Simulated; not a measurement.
## The hydrogen interstitial H_i (bond centre, by C) in SiC (F-43m) at charge −1

Aim: the structure, spin and electronic states of H_i (bond centre, by C) in SiC (F-43m) with charge −1. The model is a cell of 54 host atoms with 1 H put in.

Method: plane-wave PAW DFT, r2SCAN; relaxation and single points of a defect supercell at fixed charge in a uniform background.

**1. The starting structure**

The cell holds 55 atoms: 27 Si, 27 C and 1 H. Its edges and angles: a = 9.242 Å, b = 9.242 Å, c = 9.242 Å, α = 60.0°, β = 60.0°, γ = 60.0°. It derives from SiC (space group F-43m). Nearest the centre at fractional (0.375, 0.375, 0.542): H55 at 0.00 Å, Si29 at 0.94 Å, C28 at 0.94 Å, C30 at 2.37 Å, C24 at 2.37 Å, C12 at 2.37 Å, Si33 at 2.37 Å, Si45 at 2.37 Å. The cell carries charge −1.

Known beforehand: the electronic dielectric constant, 7.06, and the static one, 10.43, computed on the host (DFPT, PBEsol, on the r2SCAN cell), and a cell off the functional's own equilibrium shifts the ionic part.

The cell's shortest repeat is 9.2 Å.

**2. Relaxing the atoms, r2SCAN**

Each atom starts 0.05 Å or so off its site in a random direction: a symmetric start keeps its symmetry, and would miss off-centre moves and Jahn–Teller distortions. Forces are taken on a 2×2×2 shifted mesh. The cell holds 1 electron more than the neutral one, with a uniform background that keeps it neutral on the whole.

Contents of qm1.relax/input.yaml:

```yaml
crystal:
  lattice:
    - [0.0, 6.53488873, 6.53488873]
    - [6.53488873, 0.0, 6.53488873]
    - [6.53488873, 6.53488873, 0.0]
  atoms:
    - { symbol: Si, position: [0.0, 0.0, 0.0] }
    - { symbol: C, position: [0.08333333, 0.08333333, 0.08333333] }
    - { symbol: Si, position: [0.0, 0.0, 0.33333333] }
    - { symbol: C, position: [0.08333333, 0.08333333, 0.41666667] }
    - { symbol: Si, position: [0.0, 0.0, 0.66666667] }
    - { symbol: C, position: [0.08333333, 0.08333333, 0.75] }
    - { symbol: Si, position: [0.0, 0.33333333, 0.0] }
    - { symbol: C, position: [0.08333333, 0.41666667, 0.08333333] }
    - { symbol: Si, position: [0.0, 0.33333333, 0.33333333] }
    - { symbol: C, position: [0.08333333, 0.41666667, 0.41666667] }
    - { symbol: Si, position: [0.0, 0.33333333, 0.66666667] }
    - { symbol: C, position: [0.08333333, 0.41666667, 0.75] }
    - { symbol: Si, position: [0.0, 0.66666667, 0.0] }
    - { symbol: C, position: [0.08333333, 0.75, 0.08333333] }
    - { symbol: Si, position: [0.0, 0.66666667, 0.33333333] }
    - { symbol: C, position: [0.08333333, 0.75, 0.41666667] }
    - { symbol: Si, position: [0.0, 0.66666667, 0.66666667] }
    - { symbol: C, position: [0.08333333, 0.75, 0.75] }
    - { symbol: Si, position: [0.33333333, 0.0, 0.0] }
    - { symbol: C, position: [0.41666667, 0.08333333, 0.08333333] }
    - { symbol: Si, position: [0.33333333, 0.0, 0.33333333] }
    - { symbol: C, position: [0.41666667, 0.08333333, 0.41666667] }
    - { symbol: Si, position: [0.33333333, 0.0, 0.66666667] }
    - { symbol: C, position: [0.41666667, 0.08333333, 0.75] }
    - { symbol: Si, position: [0.33333333, 0.33333333, 0.0] }
    - { symbol: C, position: [0.41666667, 0.41666667, 0.08333333] }
    - { symbol: Si, position: [0.33333333, 0.33333333, 0.33333333] }
    - { symbol: C, position: [0.41666667, 0.41666667, 0.41666667] }
    - { symbol: Si, position: [0.33333333, 0.33333333, 0.66666667] }
    - { symbol: C, position: [0.41666667, 0.41666667, 0.75] }
    - { symbol: Si, position: [0.33333333, 0.66666667, 0.0] }
    - { symbol: C, position: [0.41666667, 0.75, 0.08333333] }
    - { symbol: Si, position: [0.33333333, 0.66666667, 0.33333333] }
    - { symbol: C, position: [0.41666667, 0.75, 0.41666667] }
    - { symbol: Si, position: [0.33333333, 0.66666667, 0.66666667] }
    - { symbol: C, position: [0.41666667, 0.75, 0.75] }
    - { symbol: Si, position: [0.66666667, 0.0, 0.0] }
    - { symbol: C, position: [0.75, 0.08333333, 0.08333333] }
    - { symbol: Si, position: [0.66666667, 0.0, 0.33333333] }
    - { symbol: C, position: [0.75, 0.08333333, 0.41666667] }
    - { symbol: Si, position: [0.66666667, 0.0, 0.66666667] }
    - { symbol: C, position: [0.75, 0.08333333, 0.75] }
    - { symbol: Si, position: [0.66666667, 0.33333333, 0.0] }
    - { symbol: C, position: [0.75, 0.41666667, 0.08333333] }
    - { symbol: Si, position: [0.66666667, 0.33333333, 0.33333333] }
    - { symbol: C, position: [0.75, 0.41666667, 0.41666667] }
    - { symbol: Si, position: [0.66666667, 0.33333333, 0.66666667] }
    - { symbol: C, position: [0.75, 0.41666667, 0.75] }
    - { symbol: Si, position: [0.66666667, 0.66666667, 0.0] }
    - { symbol: C, position: [0.75, 0.75, 0.08333333] }
    - { symbol: Si, position: [0.66666667, 0.66666667, 0.33333333] }
    - { symbol: C, position: [0.75, 0.75, 0.41666667] }
    - { symbol: Si, position: [0.66666667, 0.66666667, 0.66666667] }
    - { symbol: C, position: [0.75, 0.75, 0.75] }
    - { symbol: H, position: [0.375, 0.375, 0.541667] }
  host:
    repeats: [3, 3, 3]
    atoms:
      - { symbol: Si, position: [0.0, 0.0, 0.0] }
      - { symbol: C, position: [0.25, 0.25, 0.25] }
total_charge: -1
basis:
  ecutwfc: 500
  xc_grid: 2
hamiltonian:
  xc: r2scan
  pseudopotentials: { kind: paw, paw: { folder: soft_1 } }
kpoints:
  mp_grid: { grid: [2, 2, 2], shift: [0.5, 0.5, 0.5] }
scf:
  occupations: { method: fixed }
  max_iter: 60
output:
  forces: true
  charged_corrections:
    epsilon: 7.06
    static_epsilon: 10.43
    defect_position: [0.375, 0.375, 0.541667]
relax:
  f_tol: 0.02
  max_steps: 80
  random_displacement: { amplitude: 0.05, seed: 2476 }
checkpoint:
  write: "../qm1.relax.run"
  compress: false
  write_wavefunctions: true
  write_every: 100000
```

Run with:

```
dft run input.yaml --threads 4 --pin off --max-ram 7536MiB --backend cpu --events-out ev --progress --plain --runs-dir out
```

Numbers of over 12 decimals in the logs are rounded to 6 here.

Log:

```text
[... repeated set-up lines and file paths are left out, and long positions are rounded to six places ...]
Engine: dft, aarch64-unknown-linux-gnu
Pseudopotentials: kind: paw
Pseudopotential: Si, paw, valence charge 4, recommended cutoff 500 eV (meta_gga), soft_1/Si.paw
Pseudopotential: C, paw, valence charge 4, recommended cutoff 500 eV (meta_gga), soft_1/C.paw
Pseudopotential: H, paw, valence charge 1, recommended cutoff 500 eV (meta_gga), soft_1/H.paw
Functional definition: r2SCAN
  parameter k0 = 0.174
  parameter k1 = 0.065
  parameter a1 = 4.9479
  exchange = r2scan_x(k0 = k0, k1 = k1, a1 = a1)
  correlation = r2scan_c
Crystal: 55 atoms, lattice volume = 558.142 Å³
Basis set: ecut = 500 eV, 14163 PW (Γ), exchange–correlation on 144×144×144 points (8 copies of the dense FFT grid, shifted against one another)
Bands: 164, of which v1, the nominal top of the filled ones, is band 109 counted from 1 (108 counted from 0)
Symmetry: 1 space group operations
k-points: 4 of 8 (time reversal used)
Non-local potential: Si, projectors of the file, l = 0: 2, l = 1: 2, l = 2: 1
Non-local potential: C, projectors of the file, l = 0: 2, l = 1: 2, l = 2: 1
Non-local potential: H, projectors of the file, l = 0: 2, l = 1: 1
PAW form: soft (Blöchl's): semilocal exchange-correlation on the pseudo side does not see the compensation charge
PAW frozen core: Si, regenerated for the run's functional (the file was generated under x = pbe(κ = 0.804, μ = 0.219515), c = pbe(β = 0.066725))
PAW frozen core: C, regenerated for the run's functional (the file was generated under x = pbe(κ = 0.804, μ = 0.219515), c = pbe(β = 0.066725))
PAW one-centre angular grid: Si, 302 points (default); XC on 160 Gauss nodes
PAW one-centre angular grid: C, 302 points (default); XC on 219 of its mesh's 2255 points in the sphere
PAW one-centre angular grid: H, 302 points (default); XC on 160 Gauss nodes
Initial density: superposition of atomic densities (chi_scale 0.1, normalization cell, long waves kept (reshape's long-wave potential 0.01 eV rms))
Initial wavefunctions: pseudopotential atomic-orbital guess
Functional: x = r2scan, c = r2scan; τ floored in thin density (d = 2e-4 eV/Å³)
SCF iter   1: F=—  HF=-24080.799150 eV  |F-HF|=—  |Δ(HF+E_count)|=         —  Δρ=1.32e-1  dr2=1.16e2  dr2_τ=1.38e1  ethr=3.10e-3  ⟨swp⟩=5.0  Hψ=2298  notcnv=0  defer=208
preconditioner: auto → Resta (q_TF=auto, 2.333 Å⁻¹)  ε∞=3.9  [insulator: Δε(μ)=0.106 eV  Ē_g=13.565 eV  n_scr=112 (ndim 8)  ℏωp=23.1 eV  f_vac=0.000  ε∞_Penn≈3.9]
SCF iter   2: F=—  HF=-24052.502285 eV  |F-HF|=—  |Δ(HF+E_count)|=    2.83e1  Δρ=5.06e-2  dr2=1.27e1  dr2_τ=1.32e0  ethr=3.10e-3  ⟨swp⟩=4.0  Hψ=1488  notcnv=0  defer=202
SCF iter   3: F=—  HF=-24052.888637 eV  |F-HF|=—  |Δ(HF+E_count)|=   3.86e-1  Δρ=1.84e-2  dr2=1.21e0  dr2_τ=4.47e-2  ethr=3.10e-3  ⟨swp⟩=2.0  Hψ=1134  notcnv=0  defer=210
SCF iter   4: F=—  HF=-24053.113611 eV  |F-HF|=—  |Δ(HF+E_count)|=   2.25e-1  Δρ=1.68e-3  dr2=1.04e-2  dr2_τ=1.43e-3  ethr=5.54e-4  ⟨swp⟩=2.0  Hψ=903  notcnv=0  defer=212
SCF iter   5: F=—  HF=-24053.116305 eV  |F-HF|=—  |Δ(HF+E_count)|=   2.69e-3  Δρ=4.10e-4  dr2=9.27e-4  dr2_τ=1.10e-4  ethr=4.75e-6  ⟨swp⟩=3.0  Hψ=910  notcnv=0  defer=212
SCF iter   6: F=—  HF=-24053.116230 eV  |F-HF|=—  |Δ(HF+E_count)|=   7.50e-5  Δρ=1.15e-4  dr2=7.80e-5  dr2_τ=9.56e-6  ethr=4.25e-7  ⟨swp⟩=2.0  Hψ=994  notcnv=0  defer=212
SCF iter   7: F=-24053.116239 eV  HF=-24053.116238 eV  |F-HF|=5.20e-7  |Δ(HF+E_count)|=   8.47e-6  Δρ=2.59e-5  dr2=3.12e-6  dr2_τ=2.30e-7  ethr=4.59e-9  ⟨swp⟩=5.0  Hψ=2247  notcnv=0
SCF 1 converged in 7 iterations: F = -24053.116239 eV  dr2 = 3.12e-6
  greatest PAW one-centre occupation: 0.681 electrons in one spin orbital (limit 2), on the C atom at site 27 (counted from 0), in its partial waves of l = 0
relax step   1: F+E_penalty+E_count = -24053.11623889 eV  Δ(F+E_penalty+E_count) = +0.000e0 eV  max|allowed force component| = 3.309e1 eV/Å  Δτ_max = 0.0000 Å  (7 SCF iters, dr2 threshold 1.00e-5 eV, accepted)
[... the SCF cycles and remarks between the steps are left out from here to the last step ...]
relax step   2: F+E_penalty+E_count = -24062.51191829 eV  Δ(F+E_penalty+E_count) = -9.396e0 eV  max|allowed force component| = 1.217e1 eV/Å  Δτ_max = 0.1212 Å  (6 SCF iters, dr2 threshold 1.00e-4 eV, accepted)
relax step   3: F+E_penalty+E_count = -24065.85698781 eV  Δ(F+E_penalty+E_count) = -3.345e0 eV  max|allowed force component| = 5.252e0 eV/Å  Δτ_max = 0.1852 Å  (5 SCF iters, dr2 threshold 1.00e-4 eV, accepted)
relax step   4: F+E_penalty+E_count = -24067.19196266 eV  Δ(F+E_penalty+E_count) = -1.335e0 eV  max|allowed force component| = 1.648e0 eV/Å  Δτ_max = 0.1971 Å  (6 SCF iters, dr2 threshold 1.00e-4 eV, accepted)
relax step   5: F+E_penalty+E_count = -24067.49400823 eV  Δ(F+E_penalty+E_count) = -3.020e-1 eV  max|allowed force component| = 8.725e-1 eV/Å  Δτ_max = 0.1921 Å  (5 SCF iters, dr2 threshold 1.00e-4 eV, accepted)
relax step   6: F+E_penalty+E_count = -24067.55418890 eV  Δ(F+E_penalty+E_count) = -6.018e-2 eV  max|allowed force component| = 3.921e-1 eV/Å  Δτ_max = 0.0811 Å  (4 SCF iters, dr2 threshold 7.49e-5 eV, accepted)
relax step   7: F+E_penalty+E_count = -24067.56381261 eV  Δ(F+E_penalty+E_count) = -9.624e-3 eV  max|allowed force component| = 6.556e-2 eV/Å  Δτ_max = 0.0360 Å  (4 SCF iters, dr2 threshold 3.11e-5 eV, accepted)
relax step   8: F+E_penalty+E_count = -24067.56477942 eV  Δ(F+E_penalty+E_count) = -9.668e-4 eV  max|allowed force component| = 5.211e-2 eV/Å  Δτ_max = 0.0118 Å  (5 SCF iters, accepted)
SCF iter   1: F=—  HF=-24067.565502 eV  |F-HF|=—  |Δ(HF+E_count)|=         —  Δρ=2.04e-4  dr2=3.56e-4  dr2_τ=2.35e-4  ethr=1.34e-6  ⟨swp⟩=5.0  Hψ=1310  notcnv=0  defer=212
SCF iter   2: F=—  HF=-24067.565455 eV  |F-HF|=—  |Δ(HF+E_count)|=   4.69e-5  Δρ=1.10e-4  dr2=7.67e-5  dr2_τ=6.73e-7  ethr=1.64e-7  ⟨swp⟩=2.0  Hψ=767  notcnv=0  defer=212
SCF iter   3: F=—  HF=-24067.565214 eV  |F-HF|=—  |Δ(HF+E_count)|=   2.40e-4  Δρ=1.97e-5  dr2=1.62e-6  dr2_τ=1.37e-7  ethr=3.52e-8  ⟨swp⟩=2.0  Hψ=788  notcnv=0  defer=206
SCF iter   4: F=—  HF=-24067.565215 eV  |F-HF|=—  |Δ(HF+E_count)|=   3.66e-7  Δρ=5.99e-6  dr2=1.85e-7  dr2_τ=1.25e-8  ethr=7.44e-10  ⟨swp⟩=2.0  Hψ=876  notcnv=0  defer=206
SCF iter   5: F=-24067.565215 eV  HF=-24067.565215 eV  |F-HF|=7.28e-10  |Δ(HF+E_count)|=   5.50e-8  Δρ=1.23e-6  dr2=1.02e-8  dr2_τ=8.58e-10  ethr=4.59e-11  ⟨swp⟩=4.5  Hψ=1914  notcnv=0
SCF 9 converged in 5 iterations: F = -24067.565215 eV  dr2 = 1.02e-8
relax step   9: F+E_penalty+E_count = -24067.56521488 eV  Δ(F+E_penalty+E_count) = -4.355e-4 eV  max|allowed force component| = 1.409e-2 eV/Å  Δτ_max = 0.0035 Å  (5 SCF iters, accepted)
NSCF: frozen V_eff on 4 k-points
the band table was solved once a step of the walk had ended and its energy, with any forces and stress, was formed, with the checks that follow a solve (3906 applications of the Hamiltonian). They found nothing against the state; [...]
iter 1 solved again at ethr=4.68e-12 eV; its pass at ethr=3.10e-3 eV (dr2=1.02e-8 eV) is discarded
SCF iter   1: F=—  HF=-24067.565215 eV  |F-HF|=—  |Δ(HF+E_count)|=         —  Δρ=1.23e-6  dr2=1.02e-8  dr2_τ=8.58e-10  ethr=4.68e-12  ⟨swp⟩=1.0  Hψ=1828  notcnv=0
SCF iter   2: F=-24067.565215 eV  HF=-24067.565215 eV  |F-HF|=1.35e-9  |Δ(HF+E_count)|=   1.46e-9  Δρ=6.82e-7  dr2=2.27e-9  dr2_τ=7.71e-11  ethr=4.67e-12  ⟨swp⟩=3.0  Hψ=1436  notcnv=0
SCF 10 converged in 2 iterations: F = -24067.565215 eV  dr2 = 2.27e-9
NSCF: frozen V_eff on 4 k-points
the band table was solved once a step of the walk had ended and its energy, with any forces and stress, was formed, with the checks that follow a solve (2474 applications of the Hamiltonian). They found nothing against the state; [...]
SCF converged after 2 iterations
Free energy (F): -24067.565215 eV
Harris-Foulkes:  -24067.565215 eV  (|F-HF|=1.35e-9)
Internal energy: -24067.565215 eV  (E = F + TS)
E sigma→0 (E₀):  -24067.565215 eV
Fermi energy:    11.124114 eV
--- Per-component energies (eV) ---
  E_band       = 695.143041
  E_kinetic    = 3656.279930
  E_local      = -2594.006656  (includes V_loc(G=0)·N_el)
  E_nonlocal   = 1194.205324
  E_hartree    = 880.108753
  E_xc         = -2762.917734
  E_vxc        = -3215.691816  (∫ρ·V_xc dr)
  E_paw        = -16740.372447  (= ΣΔE_a)
  E_vpaw       = -256.032355  (= ΣTr[D̂ρ^β])
  E_aug_tail   = 0.000299  (compensation charges beyond the density's cutoff)
  E_vtau       = 150.170822  (kinetic-family band-sum trace: ∫τ·v_τ [+ j·A + Jᵃ·Aᵃ] dr)
  E_ewald      = -7698.130095
  E_core_change = -2.732589  (= ΣΔE_core)
  E_smearing   = -0.000000  (= −TS)
  E_closure    = 0.000000  (closes the sum)
  E_deformation_potential = -18.133696  (in the stress; not in F)
  Σ components = -24067.565215   (vs F -24067.565215, Δ=0.00e0)
--- Forces (eV/Å), atoms counted from 1 ---
  atom   1  Si     0.00353692     0.00535325     0.00304262
  atom   2  C     -0.00468145    -0.00588415    -0.00541151
  [... 9 atoms left out ...]
  atom  12  C     -0.00403779     0.00575699    -0.00354344
  [... 11 atoms left out ...]
  atom  24  C      0.00559523    -0.00418669    -0.01174018
  [... 2 atoms left out ...]
  atom  27  Si    -0.00049422     0.00198501     0.00043368
  atom  28  C      0.00661695    -0.01219009    -0.00686350
  atom  29  Si     0.00261786     0.00469183     0.00083866
  atom  30  C      0.00745169    -0.00105355    -0.00655364
  [... 2 atoms left out ...]
  atom  33  Si     0.00073501     0.00214361     0.00044321
  [... 11 atoms left out ...]
  atom  45  Si    -0.00159647     0.01414590     0.00134170
  [... 1 atom left out ...]
  atom  47  Si     0.00068388    -0.00059815     0.00179838
  [... 7 atoms left out ...]
  atom  55  H      0.00036496     0.00293066     0.00078214
  max |Σ_I F_I| component: 3.30e-3 eV/Å
--- Charged-cell corrections in eV (Makov–Payne, q = -1.000 e, ε = 10.430) ---
  F (periodic)     = -24067.565215  (uncorrected; the corrections below are reported, never added to it)
  E_corr1          = +0.242156  (monopole, q²α_M/2εL)
  F Makov-Payne    = -24067.323059  (F + E_corr1; no measured alignment; for a localised charge, not one spread in a band: unchecked)
  no potential alignment in this run, which stands beside a crystal: run the host's input off dft write-host-input, and read the two finished runs by dft place-levels (neither reads a slab, a wire or a sheet, whose cell leaves a vacuum)
--- Band table (eV) ---
  k-point 0: bands = ["-6.7758", "-5.6873", "-5.0920", "-4.9677", [... 156 left out ...] "18.2537", "18.3713", "18.3875", "18.4791"]
  k-point 1: bands = ["-6.4087", "-6.0438", "-5.6740", "-5.3472", [... 156 left out ...] "18.0353", "18.1145", "18.2009", "18.2791"]
  [... further k-points left out ...]
--- Relaxed structure (9 steps of the walk, 9 accepted, 0 SCFs on fresh bases) ---
  F+E_penalty+E_count = -24067.56521488 eV   max|allowed force component| = 1.409e-2 eV/Å
  atoms:
    - { symbol: Si, position: [-0.001264, 0.000181, 0.001350] }
    - { symbol: C, position: [0.079668, 0.081116, 0.087484] }
    [... 9 atoms left out ...]
    - { symbol: C, position: [0.074469, 0.420610, 0.752161] }
    [... 11 atoms left out ...]
    - { symbol: C, position: [0.419196, 0.075986, 0.752086] }
    [... 2 atoms left out ...]
    - { symbol: Si, position: [0.333134, 0.334545, 0.326173] }
    - { symbol: C, position: [0.426807, 0.428144, 0.384126] }
    - { symbol: Si, position: [0.301471, 0.302939, 0.759736] }
    - { symbol: C, position: [0.419021, 0.420405, 0.751540] }
    [... 2 atoms left out ...]
    - { symbol: Si, position: [0.333138, 0.673035, 0.326466] }
    [... 11 atoms left out ...]
    - { symbol: Si, position: [0.671583, 0.334535, 0.326534] }
    [... 1 atom left out ...]
    - { symbol: Si, position: [0.665901, 0.334204, 0.665976] }
    [... 7 atoms left out ...]
    - { symbol: H, position: [0.377991, 0.379895, 0.527234] }
```

Run time: 2.8 min. Hardware: 4 threads of Arm Neoverse V2, shared host; peak memory 2.8 GiB.

Relaxation path:

| step | energy less that of the first step (eV) | largest force component (eV/Å) |
| --- | --- | --- |
| 1 | 0.0000 | 33.0908 |
| 2 | -9.3957 | 12.1744 |
| 3 | -12.7407 | 5.2521 |
| 4 | -14.0757 | 1.6477 |
| 5 | -14.3778 | 0.8725 |
| 6 | -14.4379 | 0.3921 |
| 7 | -14.4476 | 0.0656 |
| 8 | -14.4485 | 0.0521 |
| 9 | -14.4490 | 0.0141 |

The atoms that moved most (Å, from the sites as typed, ahead of the random displacement, the mean shift of all atoms taken out):

| atom | dx | dy | dz | length |
| --- | --- | --- | --- | --- |
| Si29 | 0.403 | 0.403 | -0.403 | 0.698 |
| C28 | -0.144 | -0.144 | 0.145 | 0.250 |
| H55 | -0.069 | -0.072 | 0.055 | 0.114 |
| Si27 | -0.046 | -0.045 | 0.010 | 0.065 |
| Si33 | -0.010 | -0.044 | 0.044 | 0.063 |
| Si45 | -0.043 | -0.010 | 0.043 | 0.062 |
| C12 | 0.033 | -0.041 | -0.029 | 0.060 |
| C24 | -0.041 | 0.033 | -0.028 | 0.060 |

The largest force component ends at 0.0141 eV/Å, within the tolerance of 0.02 eV/Å. The energy fell by 14.45 eV, counted from the randomly displaced start.

Neighbours of H55 at the end:

| atom | distance (Å) |
| --- | --- |
| C28 | 1.080 |
| Si29 | 1.754 |
| Si27 | 2.350 |
| Si33 | 2.361 |
| Si45 | 2.363 |
| C12 | 2.495 |
| C24 | 2.497 |
| C30 | 2.507 |

Among the bonds that opened: Si29–C28 1.89 to 2.83 Å.

Among the atoms that came to bonding distance: Si29–Si7 2.53 Å (from 3.08); Si29–Si19 2.53 Å (from 3.08); Si29–Si25 2.53 Å (from 3.08).

(Continued in part 2 of 2.)

[Logs are printed without paths, hosts, clocks, repeated set-up lines and the standing remarks that a program may print on its own settings, such as how far it seeks lower states.]

[Hosts, paths, dates, database ids (printed as entryN), source tags and the programs' standing remarks are cut or masked in the printed files.]

[A defect's name tells the site on which it was built; relaxed atoms can leave that site.]

[For some hosts the program warned that the k-mesh of the response run may be too coarse for force constants and the static dielectric constant; such warnings are not shown here.]
